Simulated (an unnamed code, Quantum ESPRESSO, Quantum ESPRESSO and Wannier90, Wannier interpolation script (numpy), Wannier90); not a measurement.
**Spin Hall response of GaCo**

How well does GaCo turn a charge current into a spin current?

Program: Quantum ESPRESSO and Wannier90. Level of theory: PBE, plane waves, spinors with spin–orbit coupling; Wannier interpolation. Results are calculated unless marked as measured.

### Step 1. The starting structure

Symmetry: Pm-3m, No. 221, cubic system. Conventional cell: a = 2.878 Å, b = 2.878 Å, c = 2.878 Å, α = 90.00°, β = 90.00°, γ = 90.00°. Nearest to Ga lie 8 Co at 2.49 Å. Nearest to Co lie 8 Ga at 2.49 Å. Farther neighbours are not listed.

The cell is taken from the Crystallography Open Database. 

### Step 2. The state with spin–orbit coupling

Without spin–orbit coupling the anomalous Hall conductivity of a collinear magnet vanishes, so the run uses two-component states. It also sets the energy scale for the windows of the Wannier step. With the coupling on, the direction of the moments lowers the symmetry and decides which components may be finite.

Starting order: parallel moments, majority spin along (0.00, 0.00, 1.00).

The input, scf.in:

```
&control
  calculation = 'scf', prefix = 'w', outdir = './tmp', pseudo_dir = './pseudo'
/
&system
  ibrav = 0, nat = 2, ntyp = 2
  ecutwfc = 82
  occupations = 'smearing', smearing = 'fd', degauss = 0.003675
  nbnd = 47
  noncolin = .true., lspinorb = .true.
  starting_magnetization(2) = 0.176, angle1(2) = 0.0000, angle2(2) = 0.0000
/
&electrons
  conv_thr = 1e-09, mixing_beta = 0.4, mixing_mode = 'plain', electron_maxstep = 100
/
CELL_PARAMETERS angstrom
 2.87800000 0.00000000 0.00000000
 0.00000000 2.87800000 0.00000000
 0.00000000 0.00000000 2.87800000
ATOMIC_SPECIES
 Ga 1.0 Ga.upf
 Co 1.0 Co.upf
ATOMIC_POSITIONS crystal
 Ga 0.50000000 0.50000000 0.50000000
 Co 0.00000000 0.00000000 0.00000000
K_POINTS automatic
 7 7 7 0 0 0
```

On the command line:

```
$ OMP_NUM_THREADS=1 mpirun -n 2 pw.x -nk 2 -in scf.in > scf.out
```

The log of the run:

```text
[excerpt: banner, timings and solver notes left out]
Program PWSCF v.7.5 starts
     bravais-lattice index     =            0
     lattice parameter (alat)  =       5.4386  a.u.
     unit-cell volume          =     160.8677 (a.u.)^3
     number of atoms/cell      =            2
     number of atomic types    =            2
     number of electrons       =        30.00
     number of Kohn-Sham states=           47
     kinetic-energy cutoff     =      82.0000  Ry
     charge density cutoff     =     328.0000  Ry
     scf convergence threshold =      1.0E-09
     mixing beta               =       0.4000
     number of iterations used =            8  plain     mixing
     Exchange-correlation= PBE
                           (   1   4   3   4   0   0   0)
     Noncollinear calculation with spin-orbit
     celldm(1)=   5.438632  celldm(2)=   0.000000  celldm(3)=   0.000000
     celldm(4)=   0.000000  celldm(5)=   0.000000  celldm(6)=   0.000000
     crystal axes: (cart. coord. in units of alat)
               a(1) = (   1.000000   0.000000   0.000000 )
               a(2) = (   0.000000   1.000000   0.000000 )
               a(3) = (   0.000000   0.000000   1.000000 )
     reciprocal axes: (cart. coord. in units 2 pi/alat)
               b(1) = (  1.000000  0.000000  0.000000 )
               b(2) = (  0.000000  1.000000  0.000000 )
               b(3) = (  0.000000  0.000000  1.000000 )
     PseudoPot. # 1 for Ga read from file:
     ./pseudo/Ga.upf
     Pseudo is Norm-conserving + core correction, Zval = 13.0
     Generated using ONCVPSP code by D. R. Hamann
     PseudoPot. # 2 for Co read from file:
     ./pseudo/Co.upf
     Pseudo is Norm-conserving + core correction, Zval = 17.0
     Generated using ONCVPSP code by D. R. Hamann
     atomic species   valence    mass     pseudopotential
     Ga               13.00     1.00000     Ga( 1.00)
     Co               17.00     1.00000     Co( 1.00)
     16 Sym. Ops., with inversion, found
   Cartesian axes
     site n.     atom                  positions (alat units)
         1        Ga     tau(   1) = (   0.5000000   0.5000000   0.5000000  )
         2        Co     tau(   2) = (   0.0000000   0.0000000   0.0000000  )
     number of k points=    40  Fermi-Dirac smearing, width (Ry)=  0.0037
                       cart. coord. in units 2pi/alat
        k(    1) = (   0.0000000   0.0000000   0.0000000), wk =   0.0029155
        k(    2) = (   0.0000000   0.0000000   0.1428571), wk =   0.0058309
[... cut ...]
   -76.7023 -76.5588 -41.2069 -41.1544 -39.4258 -39.3520 -39.2992 -39.2739
     2.7608   2.7620   2.7906   2.7909   3.1953   3.1960   3.2438   3.2442
     3.4236   3.4248  11.8234  11.8325  14.4184  14.4475  14.7016  14.7211
    16.0190  16.1760  17.1726  17.2389  17.2835  17.3400  18.0919  18.2666
    20.4405  20.5048  22.0804  22.1393  26.8678  26.8693  30.4337  30.4395
    30.6006  30.6038  34.2241  34.2442  38.2992  38.3029  40.1992
          k = 0.2857 0.4286 0.2857 (  2019 PWs)   bands (ev):
   -76.7020 -76.5585 -41.2065 -41.1557 -39.4183 -39.3603 -39.3090 -39.2660
     2.7859   2.7867   2.8009   2.8016   3.1852   3.1856   3.3024   3.3031
     3.3700   3.3713  11.5053  11.5085  14.0370  14.0647  14.9199  14.9730
    16.5898  16.7515  16.8588  16.9354  17.5016  17.6147  18.8916  19.0128
    21.8643  21.8739  22.8042  22.8470  25.4651  25.4914  25.8770  25.8956
    29.6679  29.6728  33.6089  33.6282  40.8039  40.8118  42.7909
          k = 0.4286 0.4286 0.2857 (  2011 PWs)   bands (ev):
   -76.7011 -76.5576 -41.2096 -41.1584 -39.4239 -39.3614 -39.3099 -39.2720
     2.7682   2.7691   2.7912   2.7922   3.1545   3.1553   3.3320   3.3329
     3.4230   3.4244  12.5006  12.5150  14.3170  14.3339  14.3510  14.3720
    16.7061  16.8929  17.4496  17.6635  18.1376  18.2027  19.3217  19.3880
    20.1506  20.1869  22.3996  22.4343  23.9901  24.0146  26.9871  26.9945
    27.0713  27.0779  30.8615  30.8848  43.2483  43.2563  45.4224
     the Fermi energy is    18.0724 ev
!    total energy              =    -458.98795317 Ry
     estimated scf accuracy    <          6.5E-10 Ry
     smearing contrib. (-TS)   =      -0.00104426 Ry
     internal energy E=F+TS    =    -458.98690891 Ry
     The total energy is F=E-TS. E is the sum of the following terms:
     one-electron contribution =    -169.39003098 Ry
     hartree contribution      =     112.62712725 Ry
     xc contribution           =     -98.11480837 Ry
     ewald contribution        =    -304.10919680 Ry
     total magnetization       =    -0.00     0.00     0.13 Bohr mag/cell
     absolute magnetization    =     0.15 Bohr mag/cell
     convergence has been achieved in  17 iterations
     XML data file, charge density, pseudopotentials, collected wavefunctions
     Called by init_run:
     Called by electrons:
     Called by c_bands:
     Called by *egterg:
     Called by h_psi:
                                        0.00s GPU  (    1225 calls)
     General routines
     Parallel routines
=------------------------------------------------------------------------------=
   JOB DONE.
=------------------------------------------------------------------------------=
=------------------------------------------------------------------------------=
   JOB DONE.
=------------------------------------------------------------------------------=
```

Elapsed: 63 s, on 2 MPI ranks of Arm Neoverse V2, shared host; 2.1 min of CPU time.

This step gave:

```
Fermi energy           : 18.07 eV
magnetization          : 0, 0, 0.13 μB
absolute magnetization : 0.15 μB
```

Spin moment in the sphere by atom:

| atom | x (μB) | y (μB) | z (μB) | size |
| --- | --- | --- | --- | --- |
| Ga1 | 0.000 | 0.000 | -0.004 | 0.004 |
| Co2 | 0.000 | 0.000 | 0.141 | 0.141 |

The largest moment falls to 0.14 μB, under the 0.15 μB that was set as the limit, so the next steps treat the state as non-magnetic and average over time reversal.

### Step 3. States along a path

A path that lies mostly off the mesh serves as the test of the interpolation.

The input, bands.in:

```
&control
  calculation = 'bands', prefix = 'w', outdir = './tmp', pseudo_dir = './pseudo', verbosity = 'low'
/
&system
  ibrav = 0, nat = 2, ntyp = 2
  ecutwfc = 82
  occupations = 'smearing', smearing = 'fd', degauss = 0.003675
  nbnd = 47
  noncolin = .true., lspinorb = .true.
  starting_magnetization(2) = 0.176, angle1(2) = 0.0000, angle2(2) = 0.0000
/
&electrons
  conv_thr = 1e-09, mixing_beta = 0.4, mixing_mode = 'plain', electron_maxstep = 100, diago_full_acc = .true.
/
CELL_PARAMETERS angstrom
 2.87800000 0.00000000 0.00000000
 0.00000000 2.87800000 0.00000000
 0.00000000 0.00000000 2.87800000
ATOMIC_SPECIES
 Ga 1.0 Ga.upf
 Co 1.0 Co.upf
ATOMIC_POSITIONS crystal
 Ga 0.50000000 0.50000000 0.50000000
 Co 0.00000000 0.00000000 0.00000000
K_POINTS crystal_b
6
 0.00000000 0.00000000 0.00000000 10
 0.00000000 0.50000000 0.00000000 10
 0.50000000 0.50000000 0.00000000 10
 0.00000000 0.00000000 0.00000000 10
 0.50000000 0.50000000 0.50000000 10
 0.00000000 0.50000000 0.00000000 10
```

On the command line:

```
$ OMP_NUM_THREADS=1 mpirun -n 2 pw.x -nk 2 -in bands.in > bands.out
```

The log of the run:

```text
[excerpt: banner, timings and solver notes left out]
[banner, memory and clock lines left out]
     bravais-lattice index     =            0
     lattice parameter (alat)  =       5.4386  a.u.
     unit-cell volume          =     160.8677 (a.u.)^3
     number of atoms/cell      =            2
     number of atomic types    =            2
     number of electrons       =        30.00
     number of Kohn-Sham states=           47
     kinetic-energy cutoff     =      82.0000  Ry
     charge density cutoff     =     328.0000  Ry
     Exchange-correlation= PBE
[...]
Error in routine cdiaghg (175):
     S matrix not positive definite
 %%%%%%%%%%%%%%%%%%%%%%%%%%%%%%%%%%%%%%%%%%%%%%%%%%%%%%%%%%%%%%%%%%%%%%%%%%%%%%
     stopping ...
MPI_ABORT was invoked on rank 0 in communicator MPI_COMM_WORLD
  Errorcode: 175
NOTE: invoking MPI_ABORT causes Open MPI to kill all MPI processes.
You may or may not see output from other processes, depending on
exactly when Open MPI kills them.
"abort". This may have caused other processes in the application to be
terminated by signals sent by prterun (as reported here).
"abort". This may have caused other processes in the application to be
terminated by signals sent by prterun (as reported here).
```

Run time: 18 s. Hardware: 2 MPI ranks.

The run ended with an error.

### Step 4. Non-self-consistent run

This interface needs every point of a uniform mesh, without symmetry, and many empty states for the outer window.

The input, nscf.in:

```
&control
  calculation = 'nscf', prefix = 'w', outdir = './tmp', pseudo_dir = './pseudo', verbosity = 'low'
/
&system
  ibrav = 0, nat = 2, ntyp = 2
  ecutwfc = 82
  occupations = 'smearing', smearing = 'fd', degauss = 0.003675
  nbnd = 72
  noncolin = .true., lspinorb = .true.
  starting_magnetization(2) = 0.176, angle1(2) = 0.0000, angle2(2) = 0.0000
  nosym = .true., noinv = .true.
/
&electrons
  conv_thr = 1e-09, mixing_beta = 0.4, mixing_mode = 'plain', electron_maxstep = 100, diago_full_acc = .true.
/
CELL_PARAMETERS angstrom
 2.87800000 0.00000000 0.00000000
 0.00000000 2.87800000 0.00000000
 0.00000000 0.00000000 2.87800000
ATOMIC_SPECIES
 Ga 1.0 Ga.upf
 Co 1.0 Co.upf
ATOMIC_POSITIONS crystal
 Ga 0.50000000 0.50000000 0.50000000
 Co 0.00000000 0.00000000 0.00000000
K_POINTS crystal
125
 0.0000000000 0.0000000000 0.0000000000 0.00800000
 0.0000000000 0.0000000000 0.2000000000 0.00800000
 0.0000000000 0.0000000000 0.4000000000 0.00800000
 ... (the rest of the uniform mesh)
```

On the command line:

```
$ OMP_NUM_THREADS=1 mpirun -n 2 pw.x -nk 2 -in nscf.in > nscf.out
```

The log of the run:

```text
[excerpt: banner, timings and solver notes left out]
[banner, memory and clock lines left out]
     bravais-lattice index     =            0
     lattice parameter (alat)  =       5.4386  a.u.
     unit-cell volume          =     160.8677 (a.u.)^3
     number of atoms/cell      =            2
     number of atomic types    =            2
     number of electrons       =        30.00
     number of Kohn-Sham states=           72
     kinetic-energy cutoff     =      82.0000  Ry
     charge density cutoff     =     328.0000  Ry
[...]
new r_m :   0.3572 (alat units)  1.9429 (a.u.) for type    2
     The potential is recalculated from file :
     ./tmp/w.save/charge-density
     Starting wfcs are   38 randomized atomic wfcs +   34 random wfcs
     Band Structure Calculation
     End of band structure calculation
     Number of k-points >= 100: set verbosity='high' to print the bands.
     the Fermi energy is    18.0666 ev
     (compare with:    18.0724 eV, computed in scf)
     XML data file, pseudopotentials, collected wavefunctions
                                        0.00s GPU  (    2298 calls)
                                        0.00s GPU  (    2298 calls)
```

Elapsed: 2.7 min, on 2 MPI ranks.

### Step 5. The interface to Wannier90

Overlaps between neighbouring points give spreads and the position operator; the spin matrices serve the spin current.

The input, pw2wan.in:

```
&inputpp
  outdir = './tmp', prefix = 'w', seedname = 'w'
  write_mmn = .true., write_amn = .true., write_spn = .true., spn_formatted = .true.
/
```

On the command line:

```
$ OMP_NUM_THREADS=1 mpirun -n 2 pw2wannier90.x -in pw2wan.in > pw2wannier90.out
```

The log of the run:

```text
[excerpt: banner, timings and solver notes left out]
[banner, memory and clock lines left out]
     Reading nscf_save data
     ./tmp/w.save/
     IMPORTANT: XC functional enforced from input :
     Exchange-correlation= PBE
                           (   1   4   3   4   0   0   0)
     Any further DFT definition will be discarded
     Please, verify this is what you really want
     Reading collected, re-writing distributed wavefunctions
      Spin CASE ( non-collinear )
  Wannier mode is: standalone
  -----------------
  *** Reading nnkp
  -----------------
[...]
0.500000    0.500000    0.500000  1  1  1    1.000000
[... cut ...]
  *** Compute  A projections
  Number of local k points =      125
  AMN calculated
  ---------------
  *** Compute  M
  ---------------
  Number of local k points =      125
  MMN calculated
  ------------------
  *** Compute  Spin
  ------------------
  Number of local k points =      125
  SPIN calculated
  *** Orbital terms are not computed
  *** SHC terms are not computed
  ----------------
  *** Write bands
  ----------------
  *** Plot info is not printed
  *** Parity info is not printed
  ------------
  *** Stop pp
  ------------
     Internal routines:
     Internal routines:
```

Run time: 37 s. Hardware: 2 MPI ranks.

### Step 6. A changed input

This run tests a mistake that is easy to make.

The input, w.win:

```
num_wann = 24
num_bands = 54
exclude_bands = 1-18
dis_win_max = 58.32
dis_froz_max = 21.07
dis_num_iter = 100
dis_conv_tol = 1e-7
dis_mix_ratio = 0.8
num_iter = 0
conv_tol = 1e-6
conv_window = 4
num_print_cycles = 50
guiding_centres = true
spinors = true
spn_formatted = true
write_u_matrices = true
begin projections
f=0.500000,0.500000,0.500000:s;p
f=0.000000,0.000000,0.000000:s;p;d
end projections
begin unit_cell_cart
ang
 2.87800000 0.00000000 0.00000000
 0.00000000 2.87800000 0.00000000
 0.00000000 0.00000000 2.87800000
end unit_cell_cart
begin atoms_frac
Ga 0.50000000 0.50000000 0.50000000
Co 0.00000000 0.00000000 0.00000000
end atoms_frac
mp_grid = 5 5 5
begin kpoints
 0.0000000000 0.0000000000 0.0000000000
 0.0000000000 0.0000000000 0.2000000000
 0.0000000000 0.0000000000 0.4000000000
 ... (the rest of the uniform mesh)
end kpoints
```

On the command line:

```
$ OMP_NUM_THREADS=1 wannier90.x w > wannier90_bad.out
```

The log of the run:

```text
[excerpt: banners, tables of k-points and intermediate centres left out]
                                    SYSTEM
                                    ------
                              Lattice Vectors (Ang)
                    a_1     2.878000   0.000000   0.000000
                    a_2     0.000000   2.878000   0.000000
                    a_3     0.000000   0.000000   2.878000
                   Unit Cell Volume:      23.83814  (Ang^3)
                        Reciprocal-Space Vectors (Ang^-1)
                    b_1     2.183178   0.000000   0.000000
                    b_2     0.000000   2.183178   0.000000
                    b_3     0.000000   0.000000   2.183178
 *----------------------------------------------------------------------------*
 |   Site       Fractional Coordinate          Cartesian Coordinate (Ang)     |
 +----------------------------------------------------------------------------+
 | ga   1   0.50000   0.50000   0.50000   |    1.43900   1.43900   1.43900    |
 | co   1   0.00000   0.00000   0.00000   |    0.00000   0.00000   0.00000    |
 *----------------------------------------------------------------------------*
                                ------------
                                K-POINT GRID
[... cut ...]
 *----------------------------------------------------------------------------*
 *------------------------------- DISENTANGLE --------------------------------*
 |  Using band disentanglement                :                 T             |
 |  Total number of iterations                :               100             |
 |  Mixing ratio                              :             0.800             |
 |  Convergence tolerence                     :         1.000E-07             |
 |  Convergence window                        :                 3             |
 *----------------------------------------------------------------------------*
 *---------------------------------- K-MESH ----------------------------------*
 +----------------------------------------------------------------------------+
 |                    Distance to Nearest-Neighbour Shells                    |
 |                    ------------------------------------                    |
 |          Shell             Distance (Ang^-1)          Multiplicity         |
 |          -----             -----------------          ------------         |
 +----------------------------------------------------------------------------+
 | The b-vectors are chosen automatically                                     |
 | The following shells are used:                       1                     |
 +----------------------------------------------------------------------------+
 |                        Shell   # Nearest-Neighbours                        |
 |                        -----   --------------------                        |
 |                          1               6                                 |
 +----------------------------------------------------------------------------+
 | Completeness relation is fully satisfied [Eq. (B1), PRB 56, 12847 (1997)]  |
 +----------------------------------------------------------------------------+
 |                  b_k Vectors (Ang^-1) and Weights (Ang^2)                  |
 |                  ----------------------------------------                  |
 |            No.         b_k(x)      b_k(y)      b_k(z)        w_b           |
 |            ---        --------------------------------     --------        |
 +----------------------------------------------------------------------------+
 |                           b_k Directions (Ang^-1)                          |
 |                           -----------------------                          |
 |            No.           x           y           z                         |
 |            ---        --------------------------------                     |
 +----------------------------------------------------------------------------+
 Starting a new Wannier90 calculation ...
 Reading overlaps from w.mmn
 Reading projections from w.amn
 Exiting.......
 w.amn has too many projections to be used without selecting a subset
 (rank: 0)
```

The run ended with an error.

The program's message: “w.amn has too many projections to be used without selecting a subset”

The fault put into the input: num_wann against the projections.

The number of functions must equal the number of projections that were written, unless a subset of them is selected.

[end of part 1 of 2]

[Logs and program files are shortened in this print: banners, set-up blocks, solver, clock and traceback lines can be left out without a mark of their own.]

[Logs are printed without paths, hosts, clocks, repeated set-up lines and the standing remarks that a program may print on its own settings, such as how far it seeks lower states.]

[Hosts, paths, dates, database ids (printed as entryN), source tags and the programs' standing remarks are cut or masked in the printed files.]

[Where a cell is said to come from a database of computed structures, the database is the Materials Project.]

[Lattice constants of own cells that a recipe calls measured were typed without a cited source.]
